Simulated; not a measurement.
# Angle-resolved view of trilayer SnSeS, part 4 of 4

How far below the vacuum do the levels of trilayer SnSeS lie, and where along the normal do they sit? Spin–orbit coupling is left out of the bands unless a step names it.

DFT, PBEsol, plane-wave PAW, default files, scalar-relativistic.

So far, gap on the k-mesh (eV): step 3 (relaxing the atoms) 0.772; step 4 (layer-resolved bands, DOS and potential) 0.710.

## (7) Other settings: basis.ecutrho_ratio = 8

This step: DFT, PBEsol, plane-wave PAW, default files, scalar-relativistic; changed: basis.ecutrho_ratio = 8.

Some settings are changed to see whether the read-outs move.

The input, input.yaml:

```yaml
crystal:
  lattice:
    - [3.7602027099, 0.0, 0.0]
    - [-1.8801013549, 3.2564310701, 0.0]
    - [0.0, 0.0, 30.7632708151]
  atoms:
    - { symbol: S, position: [0.6666666667, 0.3333333333, 0.7297260005] }
    - { symbol: Sn, position: [0.3333333333, 0.6666666667, 0.6830761874] }
    - { symbol: Se, position: [0.0, 0.0, 0.631507233] }
    - { symbol: S, position: [0.6666666667, 0.3333333333, 0.5488419733] }
    - { symbol: Sn, position: [0.3333333333, 0.6666666667, 0.5021452236] }
    - { symbol: Se, position: [0.0, 0.0, 0.450708682] }
    - { symbol: S, position: [0.6666666667, 0.3333333333, 0.3687371113] }
    - { symbol: Sn, position: [0.3333333333, 0.6666666667, 0.3219685126] }
    - { symbol: Se, position: [0.0, 0.0, 0.2704066283] }
kpoints:
  mp_grid: { grid: [12, 12, 1] }
scf:
  occupations: { method: fermi_dirac, width: 0.02 }
  n_extra_bands: 12
hamiltonian:
  xc: pbesol
  pseudopotentials: { kind: paw }
output:
  forces: true
  write_potential: true
  volumetric_format: []
  dos:
    projected: true
    de: 0.05
    e_range: [-30, 12]
    method: { smearing: { sigma: 0.12, scheme: gaussian } }
efield:
  axis: 3
  dipole_correction: true
basis:
  ecutrho_ratio: 8
```

Started as:

```bash
dft run input.yaml --threads 4 --pin off --max-ram 8192MiB --backend cpu --events-out ev --progress --plain --runs-dir out
```

Numbers of over 12 decimals in the logs are rounded to 6 here.

The program printed:

```text
[...]
Crystal: 9 atoms, lattice volume = 376.691 Å³
Basis set: ecut = 420 eV, 7351 PW (Γ), exchange–correlation on 72×72×600 points (8 copies of the dense FFT grid, shifted against one another)
Bands: 66, of which v1, the nominal top of the filled ones, is band 54 counted from 1 (53 counted from 0)
Symmetry: 6 space group operations
[...]
k-points: 19 of 144 (time reversal used)
[...]
SCF iter   1: F=—  HF=-36779.861423 eV  |F-HF|=—  |Δ(HF+E_count)|=         —  Δρ=3.21e-3  dr2=9.31e-2  ethr=1.77e-3  p=-0.047 e·Å  D=-2.27e-2 V/Å  ΔV_dip=0.70 eV  dr2_dipole=1.67e-2  V_vac-E_F(+/−)=5.97/5.27 eV  ⟨swp⟩=9.3  Hψ=5523  notcnv=0  defer=4
[...]
SCF iter  10: F=-36779.837754 eV  HF=-36779.837754 eV  |F-HF|=4.59e-8  |Δ(HF+E_count)|=   3.44e-7  Δρ=2.08e-6  dr2=1.57e-8  ethr=9.26e-11  p=-0.038 e·Å  D=-1.83e-2 V/Å  ΔV_dip=0.56 eV  dr2_dipole=2.15e-11  V_vac-E_F(+/−)=5.96/5.39 eV  ⟨swp⟩=19.3  Hψ=10421  notcnv=0
SCF 1 converged in 10 iterations: F = -36779.837754 eV  dr2 = 1.57e-8
[...]
SCF converged after 10 iterations
Free energy (F): -36779.837754 eV
[...]
Internal energy: -36779.837754 eV  (E = F + TS)
E sigma→0 (E₀):  -36779.837754 eV
Fermi energy:    2.166462 eV
Dipole field:    D = -0.018337 V/Å  (p = -0.038172 e·Å, saw-weighted, corrected)
Work function:   Φ+ = 5.9568 eV   Φ− = 5.3928 eV
[...]
--- Forces (eV/Å), atoms counted from 1 ---
  atom   1  S      0.00000000     0.00000000     0.06834308
  atom   2  Sn     0.00000000    -0.00000000     0.08943074
  atom   3  Se    -0.00000000    -0.00000000     0.01360043
  atom   4  S      0.00000000     0.00000000     0.01360232
  atom   5  Sn    -0.00000000    -0.00000000     0.01289956
  atom   6  Se     0.00000000    -0.00000000    -0.01271859
  atom   7  S      0.00000000     0.00000000    -0.01877004
  atom   8  Sn    -0.00000000    -0.00000000    -0.08107848
  atom   9  Se     0.00000000    -0.00000000    -0.08529548
  max |Σ_I F_I| component: 1.35e-5 eV/Å
--- Band table (eV; the first three rows and the last of 19) ---
  k-point 0: bands = [... 50 lower, 1.4615, 1.4719, 1.6165, 1.6165, 2.9002, 3.5794, 4.1416, 4.5889, ... 8 higher]
  k-point 1: bands = [... 50 lower, 1.3267, 1.4689, 1.6372, 1.6917, 3.4038, 3.8044, 4.1199, 5.0157, ... 8 higher]
  k-point 2: bands = [... 50 lower, 1.2170, 1.4353, 1.6367, 1.7345, 3.5647, 3.8805, 4.1680, 5.4137, ... 8 higher]
  k-point 18: bands = [... 50 lower, 0.6271, 0.7595, 1.3058, 1.4192, 2.9368, 3.6176, 4.2737, 6.5516, ... 8 higher]
```

The job ended after 14 s (4 threads of AMD EPYC 7B13 (Zen 3), shared host; peak memory 1.3 GiB).

Maxima picked by a test of local sharpness, so broad peaks and shoulders can be missing; peaks within 0.45 eV of a curve's cut are left out. Valence peaks, by row:

```tsv
photon energy (eV)	binding energy (eV)	height (% of the maximum within 13 eV)	main shell	its share (%)
21.2	7.089	12.5	S 3p	63.27
21.2	4.089	34.92	S 3p	52.44
21.2	2.589	60.11	S 3p	62.39
21.2	2.089	58.26	S 3p	68.5
21.2	1.039	76.59	S 3p	63.11
21.2	0.4887	100	S 3p	51.14
40.8	21.09	810.2	Sn 4d	99.84
40.8	11.64	100	S 3s	89.24
40.8	7.089	25.29	S 3p	49.25
40.8	6.239	22.39	S 3s	40.56
40.8	4.089	40.16	S 3p	70.27
40.8	2.589	74.01	S 3p	79.97
40.8	2.089	75.26	S 3p	84.39
40.8	1.089	90.51	S 3p	88.65
40.8	0.5387	97.4	S 3p	84.45
150	21.09	68.67	Sn 4d	98.43
150	11.69	62.69	S 3s	88.56
150	7.089	23.7	S 3p	58.89
150	4.089	37.27	S 3p	85.28
150	2.589	73.33	S 3p	90.37
150	2.089	76.63	S 3p	92.62
150	1.089	93.99	S 3p	94.39
150	0.5387	100	S 3p	91.89
1487	21.14	1002	Sn 4d	99.88
1487	11.79	100	S 3s	55.02
1487	7.139	35.29	Sn 5s	51.61
1487	4.089	34.98	Se 4p	36.05
1487	2.739	50.83	Se 4p	37.06
1487	2.089	46.81	Se 4p	37.17
1487	0.4887	82.41	Se 4p	64.59
8048	21.19	217.2	Sn 4d	99.5
8048	11.89	100	Se 4s	56.87
8048	7.189	44.27	Sn 5s	76.15
8048	4.089	22.04	Sn 5p	35.88
8048	2.839	28.76	Se 4p	38.66
8048	2.139	24.7	Se 4p	44.21
8048	0.5387	38.19	Se 4p	78.36
```

Spectra as before, but with a recipe of its own (widths, and in some runs the light), which changes peak heights and what is resolved: Gaussian 0.2 eV, Lorentzian 0.1 eV plus 0.05 times the binding energy, unpolarised light, analyser at 60°, emission 75° from the normal, Fermi edge at 300 K; some photon energies differ too.

Side by side:

```tsv
quantity	this run	base run	difference
ionisation potential, upper face (eV)	6.3181	6.318	1.0e-4
gap on the k-mesh (eV)	0.70954	0.70954	-1.1e-6
```

The ionisation potential, upper vacuum level less the lowest empty level (Kohn–Sham affinity) and gap on the k-mesh move by 0.00 eV at most against the base run, so this change doesn't matter for them.

## (8) Outcome

```yaml
ionisation_potential: 6.32 eV (upper face; lower face 5.75 eV)
electron_affinity_kohn_sham: 5.61 eV (slab's lowest empty level against the upper vacuum)
```

In words: The valence top of trilayer SnSeS lies 6.32 eV (upper face; lower face 5.75 eV) below the vacuum and the lowest empty level 5.61 eV below the vacuum of the upper face. The gap on the path is indirect, from a point between K and Γ to M. At 21.2 eV the valence spectrum has its highest listed peaks within 10.2 eV at 0.5 eV (Se 4p) and 2.7 eV (mixed, Se 4p leading). At 1486.7 eV the valence spectrum has its highest listed peaks within 13 eV at 0.5 eV (Se 4p), 2.8 eV (mixed, Se 4p leading), 7.1 eV (Sn 5s) and 11.9 eV (mixed, S 3s leading), and the deeper Sn 4d line at 21.2 eV is higher still (without the spin–orbit splitting that a measurement shows). The shell named is the one with most of the intensity, cross sections included, not always the one with most states there. In the main run, from 1486.7 eV towards hard X-rays the Se 4s share grows by 21 points, as its cross section falls more slowly with photon energy than those of the shells it gains on. The structure comes from a computed Materials Project entry, not from a measurement. The in-plane lattice is the parent's, not this functional's own, and band edges are sensitive to such strain. Semilocal functionals put filled localised shells such as Sn 4d too near the top of the filled states. Spin–orbit coupling is left out, which matters for the heavy atoms here. The affinity uses the Kohn–Sham gap, which is too small, so the true affinity is lower and the true ionisation potential usually higher.

[Logs are printed without paths, hosts, clocks, repeated set-up lines and the standing remarks that a program may print on its own settings, such as how far it seeks lower states.]

[Hosts, paths, dates, database ids (printed as entryN), source tags and the programs' standing remarks are cut or masked in the printed files.]

[Maps of the electrostatic potential energy from the program leave out the sawtooth potential of an applied field or a dipole correction, so their vacuum need not be flat; work functions include it.]
